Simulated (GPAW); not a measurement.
# Bulk plasmon energy of layered SnSe₂ and its dispersion with momentum transfer

## Problem

A fast electron crossing a thin flake of SnSe₂ can lose energy to a collective oscillation of the valence electrons. In an electron microscope this bulk plasmon dominates the low-loss spectrum. Its energy reflects the valence-electron density and so helps to tell phases apart. Its change with momentum transfer matters because the spectrometer aperture collects a range of scattering angles.

SnSe₂ in space group P-3m1 is a layered semiconductor with an indirect gap. The oscillating electrons are therefore bound, and the free-electron formula needs a correction. The data are the measured cell, a count of valence electrons and a computed static dielectric constant. Starting structures of one or more of the runs came from the Crystallography Open Database.

| quantity | symbol | value | unit | origin |
| --- | --- | --- | --- | --- |
| volume of the cell | $V$ | 77.18 | Å³ | from the cell |
| valence electrons in the cell: 1 Sn × 4 + 2 Se × 6 (filled d shells not counted) | $N$ | 16 | – | counted from the periodic table |
| origin of the cell | $\text{cell}$ | measured (diffraction) | – | structure |
| k-point mesh of the calculation | $\mathbf{k}$ | 12×12×12 | – | setting of the run |
| cutoff for local fields | $E_{LF}$ | 80 | eV | setting of the run |
| broadening | $\eta$ | 0.1 | eV | setting of the run |
| smallest momentum transfer computed | $q_1$ | 0.08533 | 1/Å | set by the mesh and the cell |
| static electronic dielectric constant along q, RPA with local fields | $\varepsilon_\infty$ | 9.291 | – | computed [1] |
| larger momentum transfer, same direction | $q_2$ | 0.512 | 1/Å | set by the mesh and the cell |
| highest computed band above the Fermi level | $E_{top}$ | 29.1 | eV | computed [2] |
| width of the computed loss peak at six tenths of its height | $w$ | 3.6 | eV | computed [2] |

[1] Computed: GPAW 26.7.0, DFT, LDA, plane-wave PAW (GPAW data sets), scalar-relativistic, linear-response TDDFT, optical limit.

[2] Computed: GPAW 26.7.0, DFT, LDA, plane-wave PAW (GPAW data sets), scalar-relativistic, linear-response TDDFT, finite momentum transfer.

Constants: $\hbar^2/2m_0$ = 3.81 eV Å²; $e^2/4\pi\varepsilon_0$ = 14.4 eV Å; $a_B$ = 0.52918 Å.

1. Find the energy at which the dielectric function vanishes, first for free electrons and then for electrons bound with a single resonance. Evaluate both for SnSe₂.
2. Derive the leading dependence on momentum transfer $q$. Evaluate the plasmon energy at $q_1$ and its rise from $q_1$ to $q_2$.
3. Estimate the $q$ beyond which the plasmon can decay into electron-hole pairs of the free-electron gas.
4. Decide what a computed loss spectrum confirms of these estimates.

## Solution

### The zero of the dielectric function

The energy loss is governed by

$$-\mathrm{Im}\,\frac{1}{\varepsilon}=\frac{\varepsilon_2}{\varepsilon_1^2+\varepsilon_2^2},$$

which peaks near $\varepsilon_1=0$ when $\varepsilon_2$ is small and smooth there. Let every valence electron be bound with the same resonance frequency $\omega_0$. In a field $F e^{-i\omega t}$ its displacement is

$$x=-\frac{eF}{m_0(\omega_0^2-\omega^2)}.$$

The polarisation $-nex$ then gives, with $E=\hbar\omega$ and $E_P=\hbar\omega_0$,

$$\varepsilon=1+\frac{(\hbar\omega_p)^2}{E_P^2-E^2},\qquad \omega_p^2=\frac{ne^2}{\varepsilon_0m_0}.$$

Damping, anisotropy and the variation of the field within the cell have been neglected. For $E_P=0$ this is the free-electron result $\varepsilon=1-\omega_p^2/\omega^2$, with its zero at $\omega_p$. For bound electrons the zero lies at

$$E_{pl}(0)^2=(\hbar\omega_p)^2+E_P^2.$$

At $E=0$ the same function must equal $\varepsilon_\infty$, which fixes the resonance, called the Penn gap:

$$E_P=\frac{\hbar\omega_p}{\sqrt{\varepsilon_\infty-1}}.$$

The electron density is

$$n=\frac NV=\frac{16}{77.18\ \text{Å}^3}=0.2073\ \text{Å}^{-3}.$$

Writing $e^2/\varepsilon_0=4\pi\,(e^2/4\pi\varepsilon_0)$ and $\hbar^2/m_0=2(\hbar^2/2m_0)$,

$$\hbar\omega_p=\sqrt{8\pi n\,\frac{e^2}{4\pi\varepsilon_0}\,\frac{\hbar^2}{2m_0}}
=\sqrt{5.210\times14.4\times3.81}\ \text{eV}=16.91\ \text{eV}.$$

The units under the root are Å⁻³ · eV Å · eV Å² = eV². The binding correction follows:

$$E_P=\frac{16.91\ \text{eV}}{\sqrt{9.291-1}}=5.873\ \text{eV},$$

$$E_{pl}(0)=\sqrt{16.91^2+5.873^2}\ \text{eV}=17.90\ \text{eV}.$$

Binding raises the plasmon by 0.99 eV. The correction is modest because the two energies add as squares.

### Dispersion from the Fermi sea

For free electrons in the random-phase approximation (RPA), the Lindhard function is

$$\varepsilon(q,\omega)=1-\frac{e^2}{\varepsilon_0q^2}\,\frac{2}{\Omega}\sum_{\mathbf k}\frac{f_{\mathbf k}-f_{\mathbf k+\mathbf q}}{\hbar\omega+E_{\mathbf k}-E_{\mathbf k+\mathbf q}},$$

where $\Omega$ is the crystal volume and $f_{\mathbf k}$ the occupation. Replacing $\mathbf k+\mathbf q$ by $-\mathbf k$ in the second term gives

$$\varepsilon=1-\frac{e^2}{\varepsilon_0q^2}\,\frac{2}{\Omega}\sum_{\mathbf k}f_{\mathbf k}\frac{2\Delta}{(\hbar\omega)^2-\Delta^2},\qquad
\Delta=\frac{\hbar^2\mathbf k\cdot\mathbf q}{m_0}+\frac{\hbar^2q^2}{2m_0}.$$

For small $q$ the fraction is $2\Delta/(\hbar\omega)^2+2\Delta^3/(\hbar\omega)^4+\dots$ Averages over the Fermi sphere are needed. Odd powers of $\mathbf k\cdot\mathbf q$ vanish, and

$$\langle k^2\rangle=\frac{\int_0^{k_F}k^4\,dk}{\int_0^{k_F}k^2\,dk}=\frac35k_F^2,\qquad
\langle(\mathbf k\cdot\mathbf q)^2\rangle=\frac{q^2\langle k^2\rangle}{3}=\frac{k_F^2q^2}{5}.$$

With $v_F=\hbar k_F/m_0$, to leading order in each term,

$$\langle\Delta\rangle=\frac{\hbar^2q^2}{2m_0},\qquad
\langle\Delta^3\rangle\approx\frac35(\hbar v_Fq)^2\,\frac{\hbar^2q^2}{2m_0}.$$

Since $(2/\Omega)\sum f_{\mathbf k}=n$,

$$\varepsilon\approx1-\frac{\omega_p^2}{\omega^2}\left(1+\frac35\frac{v_F^2q^2}{\omega^2}\right).$$

Setting this to zero, with $\omega\approx\omega_p$ in the small term, gives

$$\omega^2\approx\omega_p^2+\frac35v_F^2q^2.$$

Expanding the root and using $m_0v_F^2=2E_F$,

$$\hbar\omega\approx\hbar\omega_p+\alpha\frac{\hbar^2q^2}{m_0},\qquad
\alpha=\frac{3E_F}{5\hbar\omega_p}.$$

The Fermi sphere holds $n=k_F^3/3\pi^2$, so

$$k_F=(3\pi^2\times0.2073)^{1/3}\ \text{Å}^{-1}=1.831\ \text{Å}^{-1},$$

$$E_F=3.81\times1.831^2\ \text{eV}=12.77\ \text{eV},\qquad
\alpha=\frac{3\times12.77}{5\times16.91}=0.453.$$

For the semiconductor this free-electron term is added to $E_{pl}(0)$. That is an approximation: adding the squared energies instead would put $E_{pl}(0)$ in the denominator of $\alpha$ and reduce the rise by about 6 %. With $2\alpha\hbar^2/2m_0=3.452$ eV Å²,

$$E_{pl}(q_1)=17.90\ \text{eV}+3.452\times0.08533^2\ \text{eV}=17.93\ \text{eV},$$

$$\Delta E=3.452\times(0.5120^2-0.08533^2)\ \text{eV}=3.452\times0.2549\ \text{eV}=0.880\ \text{eV}.$$

The density parameter shows how far the RPA itself can be trusted:

$$r_s=\frac{(3/4\pi n)^{1/3}}{a_B}=\frac{1.152^{1/3}}{0.52918}=1.98.$$

The RPA becomes exact only for $r_s\ll1$. Exchange and correlation, which it leaves out of the response, lower the dispersion coefficient in real solids.

### Decay into electron-hole pairs

The largest pair energy at given $q$ is $\hbar v_Fq+\hbar^2q^2/2m_0$. Equating its first term to $\hbar\omega_p$ gives

$$q_c\approx\frac{\omega_p}{v_F}=\frac{16.91}{2\times3.81\times1.831}\ \text{Å}^{-1}=1.21\ \text{Å}^{-1}.$$

The omitted recoil term, $3.81\,q^2$, and the omitted plasmon rise, $3.452\,q^2$ (both in eV with $q$ in Å⁻¹), nearly cancel in this condition. The larger momentum transfer $q_2$ lies well below $q_c$. In the crystal, however, interband transitions can damp the plasmon at any $q$.

### What the computed spectrum confirms

The reference is a computed RPA spectrum with local fields, not a measurement. Its plasmon energy is the maximum of the loss curve after Gaussian smoothing.

| quantity | estimate | reference | unit | estimate less reference |
| --- | --- | --- | --- | --- |
| plasmon energy at the smallest q, against the maximum of the smoothed loss function (RPA with local fields) | 17.93 | 18.3 (a) | eV | −0.37 (−2.0 %) |
| free-electron value alone | 16.91 | 18.3 (a) | eV | −1.4 (−7.6 %) |
| rise from q₁ to q₂, against the shift of the smoothed loss maximum | 0.880 | 0.34 (a) | eV | +0.540 |

(a) Full calculation, as in [2].

The peak is 3.6 eV wide at six tenths of its height. If its maximum is uncertain by one to two tenths of that width, the doubt is roughly 0.4 to 0.7 eV. The estimate at $q_1$ therefore agrees with the reference. The free-electron value alone is too low by more than this doubt, so the upward correction for binding is supported.

The agreement does not establish the single resonance, because two simplifications act in opposite directions. With a spread of resonances, $\varepsilon_\infty$ fixes the mean of $1/E_j^2$, weighted by oscillator strength. For resonances well below the plasmon, expanding $\varepsilon$ at high energy shows that its zero depends on the mean of $E_j^2$ instead. The Penn gap is then too small and the estimate too low. Conversely, the filled d shell of tin, left out of the count but included in the full calculation, absorbs above the plasmon, and its polarisation by itself pulls the plasmon down.

The dispersion is hardly tested. Both the computed shift and its difference from the estimate are comparable with the doubt in the peak position. A weaker rise than that of free electrons is plausible, since band effects and local fields grow with $q$, but this comparison cannot establish it.

The test also covers only one direction. The spacing $2\pi/(12q_1)$ is about 6.1 Å, the repeat distance of the layers, so $\mathbf q$ points across them. At $q_2=6q_1$ it reaches the zone boundary, where a uniform electron gas is a poor guide to the crystal.

The estimate thus places the bulk plasmon near 18 eV, with an upward quadratic shift of less than 1 eV between $q_1$ and $q_2$. The position is supported by the fuller calculation; the dispersion coefficient remains open.

### A neighbouring quantity: the surface plasmon

At a flat surface facing vacuum, the collective mode of an isotropic solid lies where $\varepsilon=-1$ instead of zero. In the one-resonance model only half of the squared plasma energy is then added to the squared Penn gap. Binding carries more weight in this sum, so the surface-plasmon energy would test the single resonance more severely. In SnSe₂ it would also test the neglect of anisotropy, because the surface mode involves the response both along and across the layers.

Measured cost of this study's runs, whether or not they are used above (GPAW, LDA, SnSe2, 3 atoms, cutoff 450 eV), all on 1 thread of Arm Neoverse V1, shared host:

| run | k-mesh | local-field cutoff | wall time |
| --- | --- | --- | --- |
| SCF | 9×9×4 | – | 18 s |
| states at fixed density | 12×12×12 | – | 6 min |
| dielectric function | 12×12×12 | 80 eV | 56 s |
| loss spectrum | 12×12×12 | 80 eV | 2.4 min |

Each time is that of one step. Some steps read the files of earlier runs, which need not all be listed here.
